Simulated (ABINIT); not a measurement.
## KF (Pm-3m): a self-consistent loop beyond G0W0, cycle by cycle

Wanted: G0W0 and self-consistent gaps of KF (Pm-3m), with the cost of the cycles.

Calculated with ABINIT 10.8.3; LDA and many-body steps on it, plane waves.

### Step 1. Set-up

Symmetry: Pm-3m, No. 221, cubic system. Conventional cell: a = 3.259 Å, b = 3.259 Å, c = 3.259 Å, α = 90.00°, β = 90.00°, γ = 90.00°. Nearest to K lie 8 F at 2.82 Å. Nearest to F lie 8 K at 2.82 Å. Farther neighbours and most contacts between anions are not listed.

The cell and positions are those that the Materials Project relaxed with its own functionals (PBE, PBE+U or r2SCAN), kept fixed. This is not the form that KF usually takes at ambient conditions.

### Step 2. Empty states on the mesh, 4×4×4 mesh, 44 bands

This step: ABINIT 10.8.3; DFT, LDA, plane waves, norm-conserving pseudopotentials.

The sums over transitions need many empty states on a uniform mesh; this step solves for them.

Contents of run.abi:

```
acell 3*1.0 Angstrom
rprim 
  3.258955000000 0.000000000000 0.000000000000
  0.000000000000 3.258955000000 0.000000000000
  0.000000000000 0.000000000000 3.258955000000
ntypat 2
znucl 19 9
natom 2
typat 1 2
xred 
  0.000000000000 0.000000000000 0.000000000000
  0.500000000000 0.500000000000 0.500000000000
pp_dirpath "pseudos"
pseudos "K.upf, F.upf"
ecut 36
ngkpt 4 4 4
nshiftk 1
shiftk 0 0 0
kptopt 1
chksymbreak 0
iscf -2
irdden 1
istwfk *1
nband 44
nbdbuf 4
tolwfr 1e-09
nstep 60
prtvol 0
indata_prefix "in"
outdata_prefix "out"
tmpdata_prefix "tmp"
```

Run with:

```
> OMP_NUM_THREADS=1 mpirun -n 4 abinit run.abi > log
```

Numbers of over 12 decimals in the logs are rounded to 6 here.

The program printed:

```text
.Version 10.8.3 of ABINIT. v10.8.2 released Aug 2026.

 Symmetries : space group Pm -3 m (#221); Bravais cP (primitive cubic)
[... echo of the input left out ...]
== DATASET  1 ==================================================================
-   mpi_nproc: 4, omp_nthreads: 1 (-1 if OMP is not activated)

--- !DatasetInfo
iteration_state: {dtset: 1, }
dimensions: {natom: 2, nkpt: 10, mband: 44, nsppol: 1, nspinor: 1, nspden: 1, mpw: 2469, }
cutoff_energies: {ecut:  36.0, pawecutdg:  -1.0, }
[...]
1.16254    1.16254    1.22717    1.22717    1.37807    1.47519    1.47519    1.47519
   1.71862    1.71862    1.71862    1.74763    1.74763    1.74763    1.85958    2.01439
   2.01439    2.13559    2.17048    2.17050
 prteigrs : prtvol=0 or 1, do not print more k-points.

== END DATASET(S) ==============================================================
================================================================================

 -outvars: echo values of variables after computation  --------
            nband          44
             nkpt          10
          spgroup         221
 [... the other variables as echoed above ...]

 Calculation completed.
```

The job ended after 5.5 s (4 MPI ranks of Arm Neoverse V2, shared host; peak memory 0.27 GiB; 21 s of CPU time).

This step gave:

```yaml
gap: 5.937 eV
k_of_the_valence_top: 0.5, 0.5, 0
k_of_the_conduction_bottom: 0, 0, 0
least_direct_gap: 5.988 eV
k_points_computed: 10
lowest_point_of_the_top_converged_band_above_the_valence_top: 48.82 eV
```

On this mesh the gap is 5.937 eV.

The density comes from a self-consistent run that is not shown.

### Step 3. Screening, 4×4×4 mesh, 40 bands, screening to 106.1 eV

The RPA dielectric matrix is built and inverted for each q.

This step: RPA screening on LDA, plane waves, norm-conserving pseudopotentials.

Changes to run.abi since step 2:

```diff
@@ -20,10 +20,11 @@
 chksymbreak 0
-iscf -2
-irdden 1
 istwfk *1
-nband 44
-nbdbuf 4
-tolwfr 1e-09
-nstep 60
-prtvol 0
+occopt 1
+irdwfk 1
+optdriver 3
+nband 40
+ecuteps 3.9
+inclvkb 2
+awtr 1
+symchi 1
 indata_prefix "in"
```

The program printed:

```text
.Version 10.8.3 of ABINIT. v10.8.2 released Aug 2026.

 Symmetries : space group Pm -3 m (#221); Bravais cP (primitive cubic)
[... echo of the input left out ...]
== DATASET  1 ==================================================================
-   mpi_nproc: 4, omp_nthreads: 1 (-1 if OMP is not activated)

--- !DatasetInfo
iteration_state: {dtset: 1, }
dimensions: {natom: 2, nkpt: 10, mband: 40, nsppol: 1, nspinor: 1, nspden: 1, mpw: 2469, }
cutoff_energies: {ecut:  36.0, pawecutdg:  -1.0, }
electrons: {nelect:   1.60000000E+01, charge:   0.00000000E+00, occopt:   1.00000000E+00, tsmear:   1.00000000E-02, }

 SCREENING: Calculation of the susceptibility and dielectric matrices

 Based on a program developped by R.W. Godby, V. Olevano, G. Onida, and L. Reining.
 Incorporated in ABINIT by V. Olevano, G.-M. Rignanese, and M. Torrent.
.Using double precision arithmetic ; gwpc =  8

[... cell and pseudopotentials left out ...]
--------------------------------------------------------------------------------

 ==== K-mesh for the wavefunctions ====
 Number of points in the irreducible wedge :    10
[... list of points left out ...]
 Together with 48 symmetry operations and time-reversal symmetry
 yields    64 points in the full Brillouin Zone.

 ==== Q-mesh for the screening function ====
 Number of points in the irreducible wedge :    10
[... list of points left out ...]
 Together with 48 symmetry operations and time-reversal symmetry
 yields    64 points in the full Brillouin Zone.

 setmesh: FFT mesh size selected  =    24x   24x   24
          total number of points  =        13824

 vcoul_init : cutoff-mode = AUXILIARY_FUNCTION
 q-points for optical limit:   1
     1)      0.000010    0.000020    0.000030

- screening: taking advantage of time-reversal symmetry
- Maximum band index for partially occupied states nbvw = 8
- Remaining bands to be divided among processors   nbcw = 32
- Number of bands treated by each node ~8

 Number of electrons calculated from density =   16.0000; Expected =   16.0000
 average of density, n =  0.068500
 r_s =    1.5161
 omega_plasma =   25.2464 [eV]

 calculating chi0 at frequencies [eV] :
  1    0.000000E+00    0.000000E+00
  2    0.000000E+00    2.524642E+01

--------------------------------------------------------------------------------
  q-point number  1        q = ( 0.000000, 0.000000, 0.000000) [r.l.u.]
--------------------------------------------------------------------------------
[... chi0 elements left out ...]
 For q-point:  0.000010 0.000020 0.000030
  dielectric constant =   2.0988
  dielectric constant without local fields =   2.2974

  Average fulfillment of the sum rule on Im[epsilon] for q-point    1 :     43.18  [%]
[... wings left out ...]
  q-point number  2        q = ( 0.250000, 0.000000, 0.000000) [r.l.u.]
--------------------------------------------------------------------------------
[... chi0 elements left out ...]
  Average fulfillment of the sum rule on Im[epsilon] for q-point    2 :     59.49  [%]

 [... 8 further q-points ...]
```

Elapsed: 5.5 s, on 4 MPI ranks; peak memory 0.47 GiB; 22 s of CPU time.

Numbers from this step:

```yaml
eps_infinity_with_local_fields_on_this_mesh_along_the_program_s_q_direction: 2.099
the_same_without_local_fields: 2.297
plasma_frequency: 25.25 eV
plane_waves_in_the_screening_matrix: 81
```

Local fields lower ε∞ by 9 %. On a Γ-centred mesh this coarse the value itself is usually too large, while a short band sum pulls it down.

### Step 4. G0W0

The self-energy is evaluated for the states that the input lists, and the levels follow from it, in one-shot runs by the linearised quasiparticle equation.

This step: G0W0 on LDA, plane waves, norm-conserving pseudopotentials.

Changes to run.abi since step 3:

```diff
@@ -23,8 +23,17 @@
 irdwfk 1
-optdriver 3
+optdriver 4
 nband 40
+gwcalctyp 0
+ecutsigx 36
+symsigma 1
+nkptgw 2
+kptgw 
+  0.5000000000 0.5000000000 0.0000000000
+  0.0000000000 0.0000000000 0.0000000000
+bdgw 
+  6 10
+  6 11
 ecuteps 3.9
-inclvkb 2
-awtr 1
-symchi 1
+irdscr 1
+ppmodel 1
 indata_prefix "in"
```

The program printed:

```text
.Version 10.8.3 of ABINIT. v10.8.2 released Aug 2026.

 Symmetries : space group Pm -3 m (#221); Bravais cP (primitive cubic)
[... echo of the input left out ...]
== DATASET  1 ==================================================================
-   mpi_nproc: 4, omp_nthreads: 1 (-1 if OMP is not activated)

--- !DatasetInfo
iteration_state: {dtset: 1, }
dimensions: {natom: 2, nkpt: 10, mband: 40, nsppol: 1, nspinor: 1, nspden: 1, mpw: 2469, }
cutoff_energies: {ecut:  36.0, pawecutdg:  -1.0, }
electrons: {nelect:   1.60000000E+01, charge:   0.00000000E+00, occopt:   1.00000000E+00, tsmear:   1.00000000E-02, }

 SIGMA: Calculation of the GW corrections

 Based on a program developped by R.W. Godby, V. Olevano, G. Onida, and L. Reining.
 Incorporated in ABINIT by V. Olevano, G.-M. Rignanese, and M. Torrent.
.Using double precision arithmetic ; gwpc =  8

[... cell and pseudopotentials left out ...]
--------------------------------------------------------------------------------

 ==== K-mesh for the wavefunctions ====
 Number of points in the irreducible wedge :    10
[... list of points left out ...]
 Together with 48 symmetry operations and time-reversal symmetry
 yields    64 points in the full Brillouin Zone.

 ==== Q-mesh for screening function ====
 Number of points in the irreducible wedge :    10
[... list of points left out ...]
 Together with 48 symmetry operations and time-reversal symmetry
 yields    64 points in the full Brillouin Zone.

 vcoul_init : cutoff-mode = AUXILIARY_FUNCTION
 q-points for optical limit:   1
     1)      0.000010    0.000020    0.000030
 setmesh: FFT mesh size selected  =    36x   36x   36
          total number of points  =        46656

 Number of electrons calculated from density =   16.0000; Expected =   16.0000
 average of density, n =  0.068500
 r_s =    1.5161
 omega_plasma =   25.2464 [eV]

 === KS Band Gaps ===
  >>>> For spin  1
   Minimum direct gap =   5.9874 [eV], located at k-point      :   0.0000  0.0000  0.0000
   Fundamental gap    =   5.9367 [eV], Top of valence bands at :   0.5000  0.5000  0.0000
                                       Bottom of conduction at :   0.0000  0.0000  0.0000
 SIGMA fundamental parameters:
 PLASMON POLE MODEL  1
 number of plane-waves for SigmaX                 2469
 number of plane-waves for SigmaC and W             81
 number of plane-waves for wavefunctions          2469
 number of bands                                    40
 number of independent spin polarizations            1
 number of spinorial components                      1
 number of k-points in IBZ                          10
 number of q-points in IBZ                          10
 number of symmetry operations                      48
 number of k-points in BZ                           64
 number of q-points in BZ                           64
 number of frequencies for dSigma/dE                 9
 frequency step for dSigma/dE [eV]                0.25
 number of omega for Sigma on real axis              0
 max omega for Sigma on real axis  [eV]           0.00
 zcut for avoiding poles [eV]                     0.10

 EPSILON^-1 parameters (SCR file):
 dimension of the eps^-1 matrix on file             81
 dimension of the eps^-1 matrix used                81
 number of plane-waves for wavefunctions          2469
 number of bands                                    40
 number of q-points in IBZ                          10
 number of frequencies                               2
 number of real frequencies                          1
 number of imag frequencies                          1

 matrix elements of self-energy operator (all in [eV])

 Perturbative Calculation

--- !SelfEnergy_ee
iteration_state: {dtset: 1, }
kpoint     : [   0.500,    0.500,    0.000, ]
spin       : 1
KS_gap     :    8.292
QP_gap     :   13.099
Delta_QP_KS:    4.807
data: !SigmaeeData |
     Band     E0 <VxcDFT>   SigX SigC(E0)      Z dSigC/dE  Sig(E)    E-E0       E
        6   0.146 -20.671 -28.402   4.949   0.811  -0.233 -22.927  -2.256  -2.110
        7   0.146 -20.671 -28.402   4.949   0.811  -0.233 -22.927  -2.256  -2.110
        8   0.768 -21.873 -29.688   5.186   0.808  -0.238 -23.997  -2.125  -1.357
        9   9.060 -11.169  -5.336  -2.813   0.888  -0.126  -8.487   2.682  11.742
       10   9.526 -10.662  -4.631  -2.992   0.888  -0.127  -7.965   2.697  12.224

--- !SelfEnergy_ee
iteration_state: {dtset: 1, }
kpoint     : [   0.000,    0.000,    0.000, ]
spin       : 1
KS_gap     :    5.987
QP_gap     :   10.014
Delta_QP_KS:    4.026
data: !SigmaeeData |
     Band     E0 <VxcDFT>   SigX SigC(E0)      Z dSigC/dE  Sig(E)    E-E0       E
        6   0.717 -21.747 -29.513   5.128   0.809  -0.236 -23.881  -2.134  -1.417
        7   0.717 -21.747 -29.513   5.128   0.809  -0.236 -23.881  -2.134  -1.417
        8   0.717 -21.747 -29.513   5.128   0.809  -0.236 -23.881  -2.134  -1.417
        9   6.705 -10.046  -4.987  -2.930   0.889  -0.125  -8.153   1.893   8.597
       10   8.882 -10.760  -4.750  -2.866   0.889  -0.125  -7.965   2.794  11.676
       11   8.882 -10.760  -4.750  -2.866   0.889  -0.125  -7.965   2.794  11.676

== END DATASET(S) ==============================================================
================================================================================

 -outvars: echo values of variables after computation  --------
           etotal      0.0000000000E+00
            nband          40
             nkpt          10
          spgroup         221
 [... the other variables as echoed above ...]

 Calculation completed.
```

Run time: 2.7 s. Hardware: 4 MPI ranks; peak memory 0.13 GiB.

This step gave:

```yaml
g0w0_gap_on_the_points_computed: 9.954 eV
starting_gap_on_the_mesh: 5.937 eV
k_of_the_valence_top: 0.5, 0.5, 0
k_of_the_conduction_bottom: 0, 0, 0
z_at_the_valence_top: 0.808
z_at_the_conduction_bottom: 0.889
least_direct_g0w0_gap_on_the_computed_points: 10.01 eV
```

The gap on the mesh goes from 5.94 eV to 9.95 eV, a correction of +4.02 eV.

### Step 5. evGW0, cycle 1

This step: evGW0 on LDA, plane waves, norm-conserving pseudopotentials.

Changes to run.abi since step 4:

```diff
@@ -25,12 +25,28 @@
 nband 40
-gwcalctyp 0
+gwcalctyp 10
 ecutsigx 36
 symsigma 1
-nkptgw 2
+nkptgw 10
 kptgw 
+  0.0000000000 0.0000000000 0.0000000000
+  0.2500000000 0.0000000000 0.0000000000
+  0.5000000000 0.0000000000 0.0000000000
+  0.2500000000 0.2500000000 0.0000000000
+  0.5000000000 0.2500000000 0.0000000000
   0.5000000000 0.5000000000 0.0000000000
-  0.0000000000 0.0000000000 0.0000000000
+  0.2500000000 0.2500000000 0.2500000000
+  0.5000000000 0.2500000000 0.2500000000
+  0.5000000000 0.5000000000 0.2500000000
+  0.5000000000 0.5000000000 0.5000000000
 bdgw 
-  6 10
-  6 11
+  1 14
+  1 14
+  1 14
+  1 14
+  1 14
+  1 14
+  1 14
+  1 14
+  1 14
+  1 14
 ecuteps 3.9
```

The program printed:

```text
.Version 10.8.3 of ABINIT. v10.8.2 released Aug 2026.

 Symmetries : space group Pm -3 m (#221); Bravais cP (primitive cubic)
[... echo of the input left out ...]
== DATASET  1 ==================================================================
-   mpi_nproc: 4, omp_nthreads: 1 (-1 if OMP is not activated)

--- !DatasetInfo
iteration_state: {dtset: 1, }
dimensions: {natom: 2, nkpt: 10, mband: 40, nsppol: 1, nspinor: 1, nspden: 1, mpw: 2469, }
cutoff_energies: {ecut:  36.0, pawecutdg:  -1.0, }
electrons: {nelect:   1.60000000E+01, charge:   0.00000000E+00, occopt:   1.00000000E+00, tsmear:   1.00000000E-02, }

 SIGMA: Calculation of the GW corrections

 Based on a program developped by R.W. Godby, V. Olevano, G. Onida, and L. Reining.
 Incorporated in ABINIT by V. Olevano, G.-M. Rignanese, and M. Torrent.
.Using double precision arithmetic ; gwpc =  8

[... cell and pseudopotentials left out ...]
--------------------------------------------------------------------------------

 ==== K-mesh for the wavefunctions ====
 Number of points in the irreducible wedge :    10
[... list of points left out ...]
 Together with 48 symmetry operations and time-reversal symmetry
 yields    64 points in the full Brillouin Zone.

 ==== Q-mesh for screening function ====
 Number of points in the irreducible wedge :    10
[... list of points left out ...]
 Together with 48 symmetry operations and time-reversal symmetry
 yields    64 points in the full Brillouin Zone.

 vcoul_init : cutoff-mode = AUXILIARY_FUNCTION
 q-points for optical limit:   1
     1)      0.000010    0.000020    0.000030
 setmesh: FFT mesh size selected  =    36x   36x   36
          total number of points  =        46656

 Number of electrons calculated from density =   16.0000; Expected =   16.0000
[...]
QP_gap     :   14.970
Delta_QP_KS:    5.101
data: !SigmaeeData |
     Band     E_DFT   <VxcDFT>   E(N-1)  <Hhartree>   SigX  SigC[E(N-1)]    Z     dSigC/dE  Sig[E(N)]  DeltaE  E(N)_pert E(N)_diago
[...]
--- !SelfEnergy_ee
iteration_state: {dtset: 1, }
kpoint     : [   0.500,    0.500,    0.500, ]
spin       : 1
KS_gap     :   11.356
QP_gap     :   16.805
Delta_QP_KS:    5.449
data: !SigmaeeData |
     Band     E_DFT   <VxcDFT>   E(N-1)  <Hhartree>   SigX  SigC[E(N-1)]    Z     dSigC/dE  Sig[E(N)]  DeltaE  E(N)_pert E(N)_diago
[...]
13    15.542    -9.866    15.542    25.408    -3.829    -3.463     0.873    -0.146    -7.620     2.246    17.789    18.117
       14    15.542    -9.866    15.542    25.408    -3.829    -3.463     0.873    -0.146    -7.620     2.246    17.789    18.117

 New Fermi energy :        1.281142E-01 Ha ,    3.486165E+00 eV
 New Exchange energy :    -8.421406E+00 Ha ,   -2.291581E+02 eV

 === QP Band Gaps ===
  >>>> For spin  1
   Minimum direct gap =  10.7544 [eV], located at k-point      :   0.0000  0.0000  0.0000
   Fundamental gap    =  10.6952 [eV], Top of valence bands at :   0.5000  0.5000  0.0000
                                       Bottom of conduction at :   0.0000  0.0000  0.0000

 writing QP data on file : out_QPS

 Convergence of QP corrections
 >>>>> For spin  1 <<<<<
.  kptgw no:  1; Maximum DeltaE = (  -4.244   0.006) for band index:  2
.  kptgw no:  2; Maximum DeltaE = (   4.194  -0.000) for band index: 14
.  kptgw no:  3; Maximum DeltaE = (   4.254  -0.000) for band index: 14
[...]
.  kptgw no:  9; Maximum DeltaE = (  -4.228  -0.027) for band index:  2
.  kptgw no: 10; Maximum DeltaE = (  -4.128  -0.003) for band index:  2

== END DATASET(S) ==============================================================
================================================================================

 -outvars: echo values of variables after computation  --------
           etotal      0.0000000000E+00
            nband          40
             nkpt          10
          spgroup         221
 [... the other variables as echoed above ...]

 Calculation completed.
```

It took 18 s on 4 MPI ranks; peak memory 0.88 GiB.

This step gave:

```yaml
quasiparticle_gap_on_the_mesh: 10.70 eV
gap_of_the_density_functional_on_the_mesh: 5.937 eV
k_of_the_valence_top: 0.5, 0.5, 0
k_of_the_conduction_bottom: 0, 0, 0
z_at_the_valence_top: 0.808
z_at_the_conduction_bottom: 0.889
least_direct_quasiparticle_gap_on_the_computed_points: 10.75 eV
```

Against G0W0 in ABINIT (4×4×4 mesh, 40 bands, screening to 106.1 eV, Godby-Needs plasmon pole), the gap moves by +0.741 eV. This first cycle still uses the starting levels; it takes the full correction, at all points of the mesh, and its linearised value is 9.954 eV.

### Step 6. evGW0, cycle 2

The corrected levels of the last cycle go back in.

Changes to run.abi since step 5:

```diff
@@ -54,2 +54,3 @@
 ppmodel 1
+irdqps 1
 indata_prefix "in"
```

The program printed:

```text
.Version 10.8.3 of ABINIT. v10.8.2 released Aug 2026.

 Symmetries : space group Pm -3 m (#221); Bravais cP (primitive cubic)
[... echo of the input left out ...]
== DATASET  1 ==================================================================
-   mpi_nproc: 4, omp_nthreads: 1 (-1 if OMP is not activated)

--- !DatasetInfo
iteration_state: {dtset: 1, }
dimensions: {natom: 2, nkpt: 10, mband: 40, nsppol: 1, nspinor: 1, nspden: 1, mpw: 2469, }
cutoff_energies: {ecut:  36.0, pawecutdg:  -1.0, }
[...]
.  kptgw no:  3; Maximum DeltaE = (   1.257   0.286) for band index:  2
[...]
.  kptgw no:  9; Maximum DeltaE = (   1.062  -0.041) for band index:  2
.  kptgw no: 10; Maximum DeltaE = (   1.114  -0.244) for band index:  2

== END DATASET(S) ==============================================================
================================================================================

 -outvars: echo values of variables after computation  --------
           etotal      0.0000000000E+00
            nband          40
             nkpt          10
          spgroup         221
 [... the other variables as echoed above ...]

 Calculation completed.
```

It took 18 s on 4 MPI ranks; peak memory 0.88 GiB; 71 s of CPU time.

Numbers from this step:

| Item | Value |
| --- | --- |
| quasiparticle gap on the mesh | 10.60 eV |
| gap of the density functional on the mesh | 5.937 eV |
| k of the valence top | 0.5, 0.5, 0 |
| k of the conduction bottom | 0, 0, 0 |
| least direct quasiparticle gap on the computed points | 10.66 eV |

Against the cycle before, the gap moves by −0.093 eV.

[end of part 1 of 3]

[Paths, hosts, dates, memory and timing lines, banners, echoed tables and standing remarks are left out of the program output.]

[Logs are printed without paths, hosts, clocks, repeated set-up lines and the standing remarks that a program may print on its own settings, such as how far it seeks lower states.]

[Runs of the session that timed out or met a known fault of the program may be left out.]

[Hosts, paths, dates, database ids (printed as entryN), source tags and the programs' standing remarks are cut or masked in the printed files.]

[G0W0 gaps are taken among the corrected bands and points alone; a level outside them can change the order at an edge.]

[Where the unnamed code stands beside ABINIT at settings called matched, ABINIT's density can come from a denser mesh and the files from another edition; pairs whose starting gaps differed by over 0.03 eV were left out, so agreement reads better than it is.]
